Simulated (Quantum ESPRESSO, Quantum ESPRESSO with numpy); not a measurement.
# BeSe: Seebeck coefficient, 300 K against p-type doping, fitted and tested on a withheld row

The database entry behind the starting cell differs from later determinations by our own check (about 1.3 % short), so it need not match the best structure at ambient conditions.

System: BeSe, 1 Be and 1 Se in the cell, space group F-43m. Cell as run: a = 3.595, b = 3.595, c = 3.595 Å, angles 60.0, 60.0, 60.0°, 2 atoms. From the study “Band extrema and thermoelectric coefficients of BeSe”.

Method: DFT LDA, scalar-relativistic, plane waves, GBRV ultrasoft pseudopotentials (Quantum ESPRESSO 7.5). Settings shared by all rows: cutoff 45 Ry. The valence top is 3-fold degenerate, so holes have several branches whose masses depend on direction. Spin–orbit coupling, left out here, would split a branch off, which lowers the hole density of states and the p-type Seebeck coefficient. Semilocal functionals usually give gaps that are too small, and light masses that are too light along with them. Spin–orbit coupling is left out, which can shift and split bands of the heavier elements.

Mean of the diagonal.

The table, with one value held back:

| p-type doping (cm⁻³) | Seebeck coefficient, 300 K (μV/K) |
| --- | --- |
| 1.000e17 | 773.6 |
| 1.000e18 | 575.2 |
| 3.000e18 | 480.8 |
| 1.000e19 | 377.8 |
| 3.000e19 | ? |
| 1.000e20 | 186.3 |
| 3.000e20 | 105.5 |
| 1.000e21 | 51.0 |

**Question.** Fit the rows given and predict the Seebeck coefficient, 300 K at p-type doping = 3.000e19 cm⁻³.

**Law.** For a non-degenerate semiconductor the Seebeck coefficient moves by (k/e) ln 10 = 198 μV/K for each decade of carriers, a straight line in log10 n. Only rows with |S| over 200 μV/K (a picked bound, near the onset of degeneracy) and past any maximum of |S| are used. In symbols, S = c0 + c1 log10 n, with Seebeck coefficient, 300 K in μV/K.

**Fit.** Least squares on 4 rows: the means are 18.1193 for log10 n and 551.85 for the value; the sums about the means are Sxx = 2.17065 and Sxy = -429.691. So c1 = Sxy/Sxx = -197.955 and c0 = 551.85 − c1 × 18.1193 = 4138.65.

| p-type doping (cm⁻³) | log10 n | computed | fit | computed − fit |
| --- | --- | --- | --- | --- |
| 1.000e17 | 17 | 773.6 | 773.41 | 0.19 |
| 1.000e18 | 18 | 575.2 | 575.46 | -0.26 |
| 3.000e18 | 18.477 | 480.8 | 481.04 | -0.24 |
| 1.000e19 | 19 | 377.8 | 377.50 | 0.30 |

The slope is -198 μV/K a decade, 100 % of the non-degenerate 198.

**Prediction.** At p-type doping = 3.000e19 cm⁻³, log10 n = 19.477, so the law predicts 283.08 μV/K. The computed value is 284.9 μV/K, 1.82 above the prediction (0.6 % of it). The row lies beyond the fitted rows, so this is an extrapolation. The miss is 7.4 times the rms residual of the fit, 0.25.

Wall times in the study that this comes from, which may hold more runs than are used here (Quantum ESPRESSO's pw.x, LDA, BeSe, 2 atoms, cutoff 45 Ry), all on 4 MPI ranks of Arm Neoverse V2, shared host:

| run | k-mesh | dense mesh | runs | wall time |
| --- | --- | --- | --- | --- |
| SCF | 6×6×6 | – | 1 | 1.6 s |
| cell relaxation | 8×8×8 | – | 1 | 8.2 s |
| SCF | 8×8×8 | – | 1 | 2.5 s |
| states at fixed density | 22×22×22 | 22×22×22 | 1 | 26 s |
| bands at fixed density | – | – | 2 | 4.5 to 7.8 s each |

Each time is that of one step. Some steps read the files of earlier runs, which need not all be listed here.

[Hosts, paths, dates, database ids (printed as entryN), source tags and the programs' standing remarks are cut or masked in the printed files.]
